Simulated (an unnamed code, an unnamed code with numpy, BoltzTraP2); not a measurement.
Entries from a set of simulations; values are calculated unless marked as measured.

```
! title: What limits the mobility in RaF2
! method: DFT PBE, scalar-relativistic, plane waves, PseudoDojo norm-conserving pseudopotentials
! program: the unnamed code and the unnamed code with numpy post-processing
! settings of one run: cutoff 1142.88 eV, 6×6×6 k-mesh, fixed occupations, PAW set nc
! cost: 3 runs, 35 s in all on 4 threads of Intel Xeon Platinum 8375C at 2.90GHz (Ice Lake), shared host (the runs of this entry)
! notes: The database entry behind the starting cell is an old determination (1936). The continuum model cannot tell whether a carrier traps itself on a few atoms, as holes do in many halides and oxides. These are closed-form models on parabolic, isotropic bands, good for trends. They leave out intervalley, optical deformation and piezoelectric scattering, so where polar coupling is weak the mobilities can be several times too high, for holes up to ten times. Semilocal functionals usually give gaps that are too small, and light masses that are too light along with them. Spin–orbit coupling is left out, which can shift and split bands of the heavier elements. [rest of the remark cut]
! electron polaron: α = 3.62, binding 148 meV, Hellwarth mobility (polar modes) 10.8 cm²/Vs at 300 K
! hole polaron: α = 11.1, binding 619 meV, Hellwarth mobility (polar modes) 0.0797 cm²/Vs at 300 K
! electron hydrogenic level: 84.3 meV, effective-mass donor or acceptor, conductivity mass and static constant
! electron bohr radius: 10.4 Å
CELL_PARAMETERS angstrom
0.00000 3.18400 3.18400
3.18400 0.00000 3.18400
3.18400 3.18400 0.00000
ATOMIC_POSITIONS crystal
Ra 0.00000 0.00000 0.00000
F 0.25000 0.25000 0.25000
F 0.75000 0.75000 0.75000
```

[Launcher and loader lines and one remark on files are left out of these logs.]

[Logs are printed without paths, hosts, clocks, repeated set-up lines and the standing remarks that a program may print on its own settings, such as how far it seeks lower states.]

[Hosts, paths, dates, database ids (printed as entryN), source tags and the programs' standing remarks are cut or masked in the printed files.]
